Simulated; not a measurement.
# NbAgO3 (Pm-3m): a soft mode frozen in, part 2 of 3

Wanted: the energy along a soft mode of NbAgO3 (Pm-3m) and the structure at the end.

DFT PBEsol, scalar-relativistic, plane waves, PAW; PAW set soft_1.

So far, highest frequency on the path or at a solved wavevector (cm⁻¹): step 2 (response at finite wavevector) 924. Also lowest frequency on the path (cm⁻¹): step 2 -179.

## 4. The mode frozen in, largest atomic shift 0.14 Å

The atoms are moved along the unstable eigenvector, the largest shift by 0.14 Å, with the cell fixed.

The input, input.yaml:

```yaml
crystal:
  lattice:
    - [3.9502618676, 0.0, 0.0]
    - [0.0, 3.9502618676, 0.0]
    - [0.0, 0.0, 3.9502618676]
  atoms:
    - { symbol: Nb, position: [0.0094239155, -0.0094239155, -0.0094239155] }
    - { symbol: Ag, position: [0.50096042, 0.49903958, 0.49903958] }
    - { symbol: O, position: [0.481844648, 0.0215223789, 0.0215223789] }
    - { symbol: O, position: [-0.0215223789, 0.518155352, 0.0215223789] }
    - { symbol: O, position: [-0.0215223789, 0.0215223789, 0.518155352] }
kpoints:
  mp_grid: { grid: [8, 8, 8] }
hamiltonian:
  xc: pbesol
  pseudopotentials: { kind: paw, paw: { folder: soft_1 }, xc_functional: pbe }
scf:
  occupations: { method: gaussian, width: 0.02 }
output:
  forces: true
  stress: true
  eigenvalues: true
```

On the command line:

```console
dft run input.yaml --threads 4 --pin off --max-ram 10240MiB --backend cpu --events-out ev --progress --plain --runs-dir out
```

Numbers of over 12 decimals in the logs are rounded to 6 here.

The log of the run:

```text
[...]
Crystal: 5 atoms, lattice volume = 61.642 Å³
Basis set: ecut = 420 eV, 1213 PW (Γ), exchange–correlation on 54×54×54 points (8 copies of the dense FFT grid, shifted against one another)
Bands: 30, of which v1, the nominal top of the filled ones, is band 25 counted from 1 (24 counted from 0)
Symmetry: 6 space group operations
[...]
k-points: 65 of 512 (time reversal used)
[...]
--- Band table (eV; the first three rows and the last of 65) ---
  k-point 0: bands = [... 21 lower, 9.2871, 9.2871, 9.4728, 9.4728, 12.3221, 12.9251, 12.9251, 13.3016]
  k-point 1: bands = [... 21 lower, 9.3026, 9.5528, 9.6628, 9.7270, 12.6896, 12.9590, 13.2621, 13.3925]
  k-point 2: bands = [... 21 lower, 9.2634, 9.9761, 10.0005, 10.1139, 12.9893, 13.5980, 13.9308, 14.0339]
  k-point 64: bands = [... 21 lower, 9.3862, 10.2908, 10.3357, 10.3357, 13.8169, 16.0567, 16.0567, 16.1105]
[key lines of the parts left out:]
SCF converged after 8 iterations
Free energy (F): -13701.862633 eV
Fermi energy:    11.481542 eV
P = ⅓ Tr σ = 2.2769 GPa (22.769 kbar)
```

Run time: 3.1 s. Hardware: 4 threads of Arm Neoverse V2, shared host; peak memory 0.45 GiB; 11 s of CPU time.

Numbers from this step:

```
pressure                         : 2.277 GPa
gap on the k-mesh                : 1.681 eV
energy from the undistorted cell : -4.201 meV/atom
```

The energy, extrapolated to zero smearing, is -4.20 meV/atom against the undistorted cell.

The run ends at a pressure of 2.28 GPa, with forces up to 0.34 eV/Å.

## 5. Energy along the mode, all amplitudes (two of the runs are shown above)

An imaginary frequency means negative curvature, so the energy should fall and then rise again as anharmonic terms take over.

This step gave:

- depth at the lowest point sampled: 4.201 meV/atom
- largest atomic shift at that point: 0.14 Å

The energy from the parent by largest atomic shift:

```
largest atomic shift (Å)  energy from the parent (meV/atom)
                  0.0000                                  0
                  0.0400                              -1.19
                  0.0800                              -3.68
                  0.1400                              -4.20
                  0.2200                               16.4
```

Displacement at unit largest shift by atom:

```
atom   x (Å)   y (Å)   z (Å)   size
 Nb1   0.266  -0.266  -0.266  0.461
 Ag2   0.027  -0.027  -0.027  0.047
  O3  -0.512   0.607   0.607  1.000
  O4  -0.607   0.512   0.607  1.000
  O5  -0.607   0.607   0.512  1.000
```

The lowest of the steps tried is at 0.14 Å, 4.20 meV/atom below the parent; the bottom of the well need not coincide with a step.

## 6. Relaxing from the distorted cell

Starting from the lowest point found, all atoms and the cell are let go, so that strain and other modes of the same symmetry can join in.

input.yaml: that of step 4 with these lines changed.

```diff
@@ -17,3 +17,3 @@
 scf:
-  occupations: { method: gaussian, width: 0.02 }
+  occupations: { method: fixed }
 output:
@@ -22 +22,6 @@
   eigenvalues: true
+relax:
+  adjacent_minimum: "off"
+  f_tol: 0.002
+  max_steps: 120
+  cell: { stress_tol: 0.03 }
```

The log of the run:

```text
[...]
Crystal: 5 atoms, lattice volume = 61.642 Å³
Basis set: ecut = 420 eV, 1213 PW (Γ), exchange–correlation on 54×54×54 points (8 copies of the dense FFT grid, shifted against one another)
Bands: 30, of which v1, the nominal top of the filled ones, is band 25 counted from 1 (24 counted from 0)
Symmetry: 6 space group operations
[...]
k-points: 65 of 512 (time reversal used)
[...]
SCF iter   1: F=—  HF=-13702.925335 eV  |F-HF|=—  |Δ(HF+E_count)|=         —  Δρ=8.13e-2  dr2=4.32e0  ethr=3.10e-3  ⟨swp⟩=4.0  Hψ=6255  notcnv=0  defer=95
[...]
SCF iter   8: F=-13701.862633 eV  HF=-13701.862633 eV  |F-HF|=1.59e-8  |Δ(HF+E_count)|=   7.28e-7  Δρ=7.10e-6  dr2=2.57e-8  ethr=2.00e-10  ⟨swp⟩=10.6  Hψ=8977  notcnv=0
SCF 1 converged in 8 iterations: F = -13701.862633 eV  dr2 = 2.57e-8
[...]
relax step   1: F+E_penalty+E_count = -13701.86263303 eV  Δ(F+E_penalty+E_count) = +0.000e0 eV  max|allowed force component| = 3.212e-1 eV/Å  Δτ_max = 0.0000 Å  P = +2.277 GPa  Ω = 61.642 Å³  (8 SCF iters, dr2 threshold 1.00e-7 eV, accepted)
Crystal: 5 atoms, lattice volume = 62.252 Å³
[...]
iter 1 solved again at ethr=5.21e-6 eV; its pass at ethr=3.10e-3 eV (dr2=2.60e-3 eV) is discarded
[...]
SCF iter   5: F=-13701.870076 eV  HF=-13701.870076 eV  |F-HF|=3.06e-8  |Δ(HF+E_count)|=   3.07e-7  Δρ=2.06e-5  dr2=2.58e-7  ethr=1.00e-9  ⟨swp⟩=8.2  Hψ=11236  notcnv=0
SCF 2 converged in 5 iterations: F = -13701.870076 eV  dr2 = 2.58e-7
relax step   2: F+E_penalty+E_count = -13701.87007577 eV  Δ(F+E_penalty+E_count) = -7.443e-3 eV  max|allowed force component| = 8.636e-2 eV/Å  Δτ_max = 0.0165 Å  P = -0.237 GPa  Ω = 62.252 Å³  energy of the carried Pulay correction = -1.479e-3 eV  (5 SCF iters, dr2 threshold 5.00e-7 eV, accepted)
Crystal: 5 atoms, lattice volume = 62.181 Å³
[...]
SCF iter   6: F=-13701.871659 eV  HF=-13701.871659 eV  |F-HF|=2.87e-8  |Δ(HF+E_count)|=   6.89e-8  Δρ=1.12e-5  dr2=8.76e-8  ethr=9.32e-10  ⟨swp⟩=8.7  Hψ=9412  notcnv=0
SCF 3 converged in 6 iterations: F = -13701.871659 eV  dr2 = 8.76e-8
relax step   3: F+E_penalty+E_count = -13701.87165931 eV  Δ(F+E_penalty+E_count) = -1.584e-3 eV  max|allowed force component| = 5.363e-2 eV/Å  Δτ_max = 0.0228 Å  P = -0.078 GPa  Ω = 62.181 Å³  energy of the carried Pulay correction = -1.307e-3 eV  (6 SCF iters, dr2 threshold 4.66e-7 eV, accepted)
[... from here on, the SCF cycles and remarks between the steps are left out ...]
relax step   4: F+E_penalty+E_count = -13701.87199750 eV  Δ(F+E_penalty+E_count) = -3.382e-4 eV  max|allowed force component| = 3.869e-2 eV/Å  Δτ_max = 0.0033 Å  P = -0.027 GPa  Ω = 62.154 Å³  energy of the carried Pulay correction = -1.242e-3 eV  (5 SCF iters, dr2 threshold 1.80e-7 eV, accepted)
relax step   5: F+E_penalty+E_count = -13701.87240205 eV  Δ(F+E_penalty+E_count) = -4.045e-4 eV  max|allowed force component| = 5.728e-3 eV/Å  Δτ_max = 0.0074 Å  P = +0.010 GPa  Ω = 62.113 Å³  energy of the carried Pulay correction = -1.143e-3 eV  (5 SCF iters, dr2 threshold 9.35e-8 eV, accepted)
relax step   6: F+E_penalty+E_count = -13701.87247707 eV  Δ(F+E_penalty+E_count) = -7.502e-5 eV  max|allowed force component| = 8.171e-4 eV/Å  Δτ_max = 0.0035 Å  P = +0.031 GPa  Ω = 62.089 Å³  energy of the carried Pulay correction = -1.085e-3 eV  (6 SCF iters, dr2 threshold 2.05e-9 eV, accepted)
relax step   7: F+E_penalty+E_count = -13701.87245831 eV  Δ(F+E_penalty+E_count) = +1.875e-5 eV  max|allowed force component| = 1.682e-4 eV/Å  Δτ_max = 0.0007 Å  P = +0.002 GPa  Ω = 62.098 Å³  energy of the carried Pulay correction = -1.106e-3 eV  (5 SCF iters, dr2 threshold 3.68e-9 eV, accepted)
relax step   8: F+E_penalty+E_count = -13701.87365953 eV  Δ(F+E_penalty+E_count) = -1.201e-3 eV  max|allowed force component| = 2.432e-4 eV/Å  Δτ_max = 0.0000 Å  P = +0.033 GPa  Ω = 62.098 Å³  stress off target by 3.39e-2 GPa  SCF on the basis re-selected at this cell (its energy is not comparable with the rows above)  (6 SCF iters)
relax step   9: F+E_penalty+E_count = -13701.87361027 eV  Δ(F+E_penalty+E_count) = +4.926e-5 eV  max|allowed force component| = 3.115e-3 eV/Å  Δτ_max = 0.0004 Å  P = -0.034 GPa  Ω = 62.118 Å³  energy of the carried Pulay correction = -4.883e-5 eV  (4 SCF iters, dr2 threshold 2.88e-9 eV, rejected (line search))
relax step  10: F+E_penalty+E_count = -13701.87363181 eV  Δ(F+E_penalty+E_count) = +2.772e-5 eV  max|allowed force component| = 1.713e-4 eV/Å  Δτ_max = 0.0001 Å  P = -0.000 GPa  Ω = 62.110 Å³  energy of the carried Pulay correction = -2.889e-5 eV  (6 SCF iters, accepted)
[...]
SCF iter   1: F=—  HF=-13701.873755 eV  |F-HF|=—  |Δ(HF+E_count)|=         —  Δρ=7.95e-6  dr2=6.68e-9  ethr=8.32e-8  ⟨swp⟩=3.2  Hψ=11796  notcnv=0  defer=192
eigensolver tolerance schedule: the retry pair's looser diagonalisation over-reported the residual by 6227.62 of it (diagonalisation noise at 0.20 of the residual, at the tolerance the schedule requests for it); recorded, not acted on — ethr = c·dr2/N_el stays at c = 1.0e-1
[...]
SCF iter   2: F=—  HF=-13701.873657 eV  |F-HF|=—  |Δ(HF+E_count)|=   9.86e-5  Δρ=3.67e-6  dr2=1.48e-9  ethr=1.34e-11  ⟨swp⟩=3.7  Hψ=5111  notcnv=0  defer=102
[...]
SCF iter   6: F=-13701.873657 eV  HF=-13701.873657 eV  |F-HF|=3.64e-12  |Δ(HF+E_count)|=  1.09e-11  Δρ=2.27e-7  dr2=5.98e-12  ethr=1.00e-12  ⟨swp⟩=10.6  Hψ=9315  notcnv=0
SCF 11 converged in 6 iterations: F = -13701.873657 eV  dr2 = 5.98e-12
relax step  11: F+E_penalty+E_count = -13701.87365686 eV  Δ(F+E_penalty+E_count) = -2.505e-5 eV  max|allowed force component| = 1.719e-4 eV/Å  Δτ_max = 0.0000 Å  P = +0.000 GPa  Ω = 62.110 Å³  stress off target by 2.67e-4 GPa  SCF on the basis re-selected at this cell (its energy is not comparable with the rows above)  (6 SCF iters)
[...]
SCF converged after 6 iterations
Free energy (F): -13701.873657 eV
[...]
Internal energy: -13701.873657 eV  (E = F + TS)
E sigma→0 (E₀):  -13701.873657 eV
Fermi energy:    10.528800 eV
[...]
--- Forces (eV/Å), atoms counted from 1 ---
  atom   1  Nb    -0.00005520     0.00005520     0.00005520
  atom   2  Ag     0.00000320    -0.00000320    -0.00000320
  atom   3  O      0.00017210     0.00005946     0.00005946
  atom   4  O     -0.00005946    -0.00017210     0.00005946
  atom   5  O     -0.00005946     0.00005946    -0.00017210
  max |Σ_I F_I| component: 1.19e-6 eV/Å
--- Stress (GPa, compression-positive) ---
        0.000013      -0.000127      -0.000127
       -0.000127       0.000013       0.000127
       -0.000127       0.000127       0.000013
  P = ⅓ Tr σ = 0.0000 GPa (0.000 kbar)
--- Band table (eV; the first three rows and the last of 65) ---
  k-point 0: bands = [... 21 lower, 9.1871, 9.1871, 9.5039, 9.5039, 12.2083, 12.6763, 12.6763, 13.0641, ... 1 higher]
  k-point 1: bands = [... 21 lower, 9.2000, 9.4652, 9.6528, 9.7157, 12.5780, 12.7157, 13.0211, 13.1582, ... 1 higher]
  k-point 2: bands = [... 21 lower, 9.1753, 9.8717, 9.9329, 10.0666, 12.7495, 13.4770, 13.7141, 13.8018, ... 1 higher]
  k-point 64: bands = [... 21 lower, 9.2721, 10.1853, 10.2778, 10.2778, 13.7040, 15.8202, 15.8202, 15.8897, ... 1 higher]
--- Relaxed structure (9 steps of the walk, 8 accepted, 2 SCFs on fresh bases) ---
  F+E_penalty+E_count = -13701.87365686 eV   max|allowed force component| = 1.719e-4 eV/Å   (the final SCF, on the basis selected at the relaxed cell)
  cell:  # Å, volume = 62.1096 Å³
    - [3.960224, -0.00301057, -0.00301057]
    - [-0.00301057, 3.960224, 0.00301057]
    - [-0.00301057, 0.00301057, 3.960224]
  atoms:
    - { symbol: Nb, position: [0.0068833, -0.0068833, -0.0068833] }
    - { symbol: Ag, position: [0.507060, 0.492940, 0.492940] }
    - { symbol: O, position: [0.482794, 0.023776, 0.023776] }
    - { symbol: O, position: [-0.023776, 0.517206, 0.023776] }
    - { symbol: O, position: [-0.023776, 0.023776, 0.517206] }
```

Run time: 35 s. Hardware: 4 threads; peak memory 0.48 GiB.

The steps of the relaxation:

```
step  energy less that of the first step (eV)  largest force component (eV/Å)  pressure (GPa)  volume (Å³)
   1                                   0.0000                          0.3212            2.28        61.64
   2                                  -0.0074                          0.0864           -0.24        62.25
   3                                  -0.0090                          0.0536           -0.08        62.18
   4                                  -0.0094                          0.0387           -0.03        62.15
   5                                  -0.0098                          0.0057            0.01        62.11
   6                                  -0.0098                          0.0008            0.03        62.09
   7                                  -0.0098                          0.0002            0.00        62.10
  8*                                  -0.0110                          0.0002            0.03        62.10
   9                                  -0.0110                          0.0031           -0.03        62.12
  10                                  -0.0110                          0.0002            0.00        62.11
 11*                                  -0.0110                          0.0002            0.00        62.11
```

Relaxation steps marked * repeat the geometry before them on a plane-wave basis chosen anew for their cell, so energy and pressure can jump there. Relaxation step 9 was tried and not accepted.

The run keeps the 6 symmetry operations that it works with, so distortions that break them were not tested.

```
conventional cell, symmetrised  before  after  change
                         a (Å)   5.587  5.596  +0.2 %
                         b (Å)   5.587  5.596  +0.2 %
                         c (Å)   6.842  6.870  +0.4 %
              volume (Å³/atom)   12.33  12.42  +0.8 %
```

The atoms that moved most (Å, as changes of fractional coordinates times the final cell):

```
atom      dx      dy      dz  length
 Ag2   0.024  -0.024  -0.024   0.042
 Nb1  -0.010   0.010   0.010   0.017
  O3   0.004   0.009   0.009   0.013
  O4  -0.009  -0.004   0.009   0.013
  O5  -0.009   0.009  -0.004   0.013
```

The relaxed structure:

```cif
data_structure
_symmetry_space_group_name_H-M 'P 1'
_symmetry_Int_Tables_number 1
_cell_length_a 3.9602
_cell_length_b 3.9602
_cell_length_c 3.9602
_cell_angle_alpha 89.913
_cell_angle_beta 90.087
_cell_angle_gamma 90.087
_cell_volume 62.11
loop_
_atom_site_label
_atom_site_type_symbol
_atom_site_fract_x
_atom_site_fract_y
_atom_site_fract_z
_atom_site_occupancy
Nb1 Nb 0.00688 0.99312 0.99312 1
Ag2 Ag 0.50706 0.49294 0.49294 1
O3 O 0.48279 0.02378 0.02378 1
O4 O 0.97622 0.51721 0.02378 1
O5 O 0.97622 0.02378 0.51721 1
```

This step gave:

```
pressure          : 1.26e-5 GPa
gap on the k-mesh : 1.679 eV
volume per atom   : 12.42 Å³
```

The distorted start has space group R3m; the relaxation ends in R3m.

## 7. The new phase in its own primitive cell

The relaxed structure is symmetrised, reduced to its primitive cell and relaxed tightly, as its phonons need.

input.yaml, the sections that differ from step 6:

```yaml
crystal:
  lattice:
    - [2.7981722123, 1.61552548, 2.2899125125]
    - [-2.7981722123, 1.61552548, 2.2899125125]
    - [0.0, -3.23105096, 2.2899125125]
  atoms:
    - { symbol: Nb, position: [0.0068832997, 0.0068832997, 0.0068832997] }
    - { symbol: Ag, position: [0.5070599673, 0.5070599673, 0.5070599673] }
    - { symbol: O, position: [0.9762235509, 0.9762235509, 0.4827938569] }
    - { symbol: O, position: [0.4827938569, 0.9762235509, 0.9762235509] }
    - { symbol: O, position: [0.9762235509, 0.4827938569, 0.9762235509] }
kpoints:
  mp_grid: { grid: [9, 9, 9] }
relax:
  adjacent_minimum: "off"
  f_tol: 0.001
  max_steps: 60
  cell: { stress_tol: 0.01 }
# hamiltonian, scf, output: as in step 6
```

The log of the run:

```text
[...]
Crystal: 5 atoms, lattice volume = 62.110 Å³
Basis set: ecut = 420 eV, 1213 PW (Γ), exchange–correlation on 54×54×54 points (8 copies of the dense FFT grid, shifted against one another)
Bands: 30, of which v1, the nominal top of the filled ones, is band 25 counted from 1 (24 counted from 0)
Symmetry: 6 space group operations
[...]
k-points: 85 of 729 (time reversal used)
[...]
cell:  # Å, volume = 62.1096 Å³
    - [2.798172, 1.615525, 2.2899125125]
    - [-2.798172, 1.615525, 2.2899125125]
    - [0.0, -3.231051, 2.2899125125]
  atoms:
    - { symbol: Nb, position: [0.0068833, 0.0068833, 0.0068833] }
    - { symbol: Ag, position: [0.507060, 0.507060, 0.5070599673] }
    - { symbol: O, position: [0.976224, 0.976224, 0.4827938569] }
    - { symbol: O, position: [0.482794, 0.976224, 0.9762235509] }
    - { symbol: O, position: [0.976224, 0.482794, 0.9762235509] }
[key lines of the parts left out:]
SCF converged after 8 iterations
Free energy (F): -13701.873708 eV
Fermi energy:    10.487061 eV
P = ⅓ Tr σ = -0.0001 GPa (-0.001 kbar)
```

Elapsed: 9.9 s, on 4 threads; peak memory 0.5 GiB.

Little changed from the start: no atom moved by 0.005 Å and no cell edge by 0.1 %.

Numbers from this step:

```
pressure           : -5.49e-5 GPa
gap on the k-mesh  : 1.721 eV
direct gap on mesh : 2.371 eV
```

The largest force component left is 0.17 meV/Å and the pressure is 0.000 GPa, within the tolerances set. The cell now holds 12.42 Å³/atom.

(Part 2 of 3 ends here.)

[Logs are printed without paths, hosts, clocks, repeated set-up lines and the standing remarks that a program may print on its own settings, such as how far it seeks lower states.]

[Hosts, paths, dates, database ids (printed as entryN), source tags and the programs' standing remarks are cut or masked in the printed files.]
